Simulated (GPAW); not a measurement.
## Na2S (Fm-3m): changed settings of a GW run in GPAW

What do changed inputs do to GW on Na2S (Fm-3m)?

Program: GPAW 26.7.0. Level of theory: PBE and many-body steps on it, plane waves. Results are calculated unless marked as measured.

Report form: the programs' logs are mostly left out.

The database entry behind the starting cell differs from later determinations by our own check (about 0.15 % long), so it need not match the best structure at ambient conditions.

## 1. Set-up

The structure is cubic, space group Fm-3m (No. 225). The conventional cell has a = 6.547 Å, b = 6.547 Å, c = 6.547 Å, α = 90.00°, β = 90.00°, γ = 90.00°. Nearest to Na lie 4 S at 2.83 Å. S has 8 Na at 2.83 Å nearest. Farther neighbours and most contacts between anions are not listed.

Coordinates:

```xyz
3
Lattice="0.0000 3.2735 3.2735 3.2735 0.0000 3.2735 3.2735 3.2735 0.0000" Properties=species:S:1:pos:R:3 pbc="T T T"
Na    1.6367    1.6367    1.6367
Na    4.9102    4.9102    4.9102
S     0.0000    0.0000    0.0000
```

The cell and positions come from the Crystallography Open Database and are kept as given unless a step says otherwise.

## 2. Base

This step: GPAW 26.7.0; G0W0 on PBE, plane waves, PAW.

Now the one-shot GW correction: screening in the RPA, then the self-energy of the levels asked for.

Contents of run.py:

```python
import json
import numpy as np
from gpaw.mpi import world
from gpaw.response.g0w0 import G0W0

gw = G0W0('full.gpw',
    filename='gw',
    kpts=[0],
    bands=(8, 12),
    ecut=48,
    nbands=52,
    integrate_gamma='WS',
    ppa=True)
gw.calculate()
res = {mode: {k: v for k, v in r.items() if k != 'sigma_eskwn'}
       for mode, r in gw.all_results.items()}

if world.rank == 0:
    with open('result.json', 'w') as f:
        json.dump(res, f, default=lambda x: x.tolist())
```

Launch:

```
mpirun -n 4 gpaw python run.py
```

The job ended after 10 s (4 MPI ranks of Arm Neoverse V2, shared host; peak memory 1.2 GiB).

Numbers from this step:

```yaml
g0w0_gap_on_the_points_computed: 3.883 eV
least_direct_g0w0_gap_on_the_computed_points: 3.883 eV
z_at_the_valence_top: 0.7831
z_at_the_conduction_bottom: 0.8336
starting_gap_on_the_mesh: 2.490 eV
k_of_the_valence_top: 0, 0, 0
k_of_the_conduction_bottom: 0, 0, 0
```

The gap on the mesh goes from 2.49 eV to 3.88 eV, a correction of +1.39 eV.

## 3. Fit frequency of the plasmon pole

Edit run.py of step 2 so:

```diff
@@ -9,6 +9,7 @@
     bands=(8, 12),
-    ecut=48,
-    nbands=52,
+    ecut=64,
+    nbands=81,
     integrate_gamma='WS',
-    ppa=True)
+    ppa=True,
+    E0=5.0)
 gw.calculate()
```

Launch:

```
mpirun -n 4 gpaw python run.py
```

Elapsed: 16 s, on 4 MPI ranks; peak memory 1.1 GiB.

This step gave:

- G0W0 gap on the points computed: 3.928 eV
- least direct G0W0 gap on the computed points: 3.928 eV
- Z at the valence top: 0.7407
- Z at the conduction bottom: 0.8008
- starting gap on the mesh: 2.490 eV
- k of the valence top: 0, 0, 0
- k of the conduction bottom: 0, 0, 0

Against G0W0 in GPAW (4×4×4 mesh, 52 bands, screening to 48 eV, Godby-Needs plasmon pole), the gap moves by +0.045 eV.

## 4. Response cutoff of 2 eV

Edit run.py of step 3 so:

```diff
@@ -9,7 +9,6 @@
     bands=(8, 12),
-    ecut=64,
-    nbands=81,
+    ecut=2,
+    nbands=30,
     integrate_gamma='WS',
-    ppa=True,
-    E0=5.0)
+    ppa=True)
 gw.calculate()
```

Launch:

```
mpirun -n 4 gpaw python run.py
```

Run time: 14 s. Hardware: 4 MPI ranks; peak memory 0.85 GiB.

The run stopped with an error after 14 s.

The program's words: ValueError: zero-size array to reduction operation maximum which has no identity

The fault put into this input: response cutoff of 2 eV.

## 5. Side by side

Times are wall times on 4 MPI ranks of Arm Neoverse V2, shared host, good to a factor of about two.

```csv
run,mesh,bands,screening cutoff (eV),DFT gap (eV),gap on the mesh (eV),direct (eV),time
base,4×4×4,52,48,2.490,3.883,3.883,10 s
fit frequency of the plasmon pole,4×4×4,81,64,2.490,3.928,3.928,16 s
```

## 6. Outcome

```json
{"base": "3.883 eV", "fit frequency of the plasmon pole": "3.928 eV", "known limits": "not at the basis limit"}
```

**Reading.** Fit frequency of the plasmon pole: +0.045 eV against base (keys changed: ecut_chi, nbands and E0; the shift is their joint effect). Bands and cutoff are finite, so the gap is not at the basis limit. The miss can reach some tenths of an eV and take either sign; the mesh is an error of its own. These stock PAW sets were not made for GW. In the G0W0 runs levels were corrected at 1 k point alone, so a gap called «on the mesh» is the least over those, and an edge elsewhere would be missed.

[Paths, hosts, dates, memory and timing lines, banners, echoed tables and standing remarks are left out of the program output.]

[Logs are printed without paths, hosts, clocks, repeated set-up lines and the standing remarks that a program may print on its own settings, such as how far it seeks lower states.]

[Runs of the session that timed out or met a known fault of the program may be left out.]

[Hosts, paths, dates, database ids (printed as entryN), source tags and the programs' standing remarks are cut or masked in the printed files.]
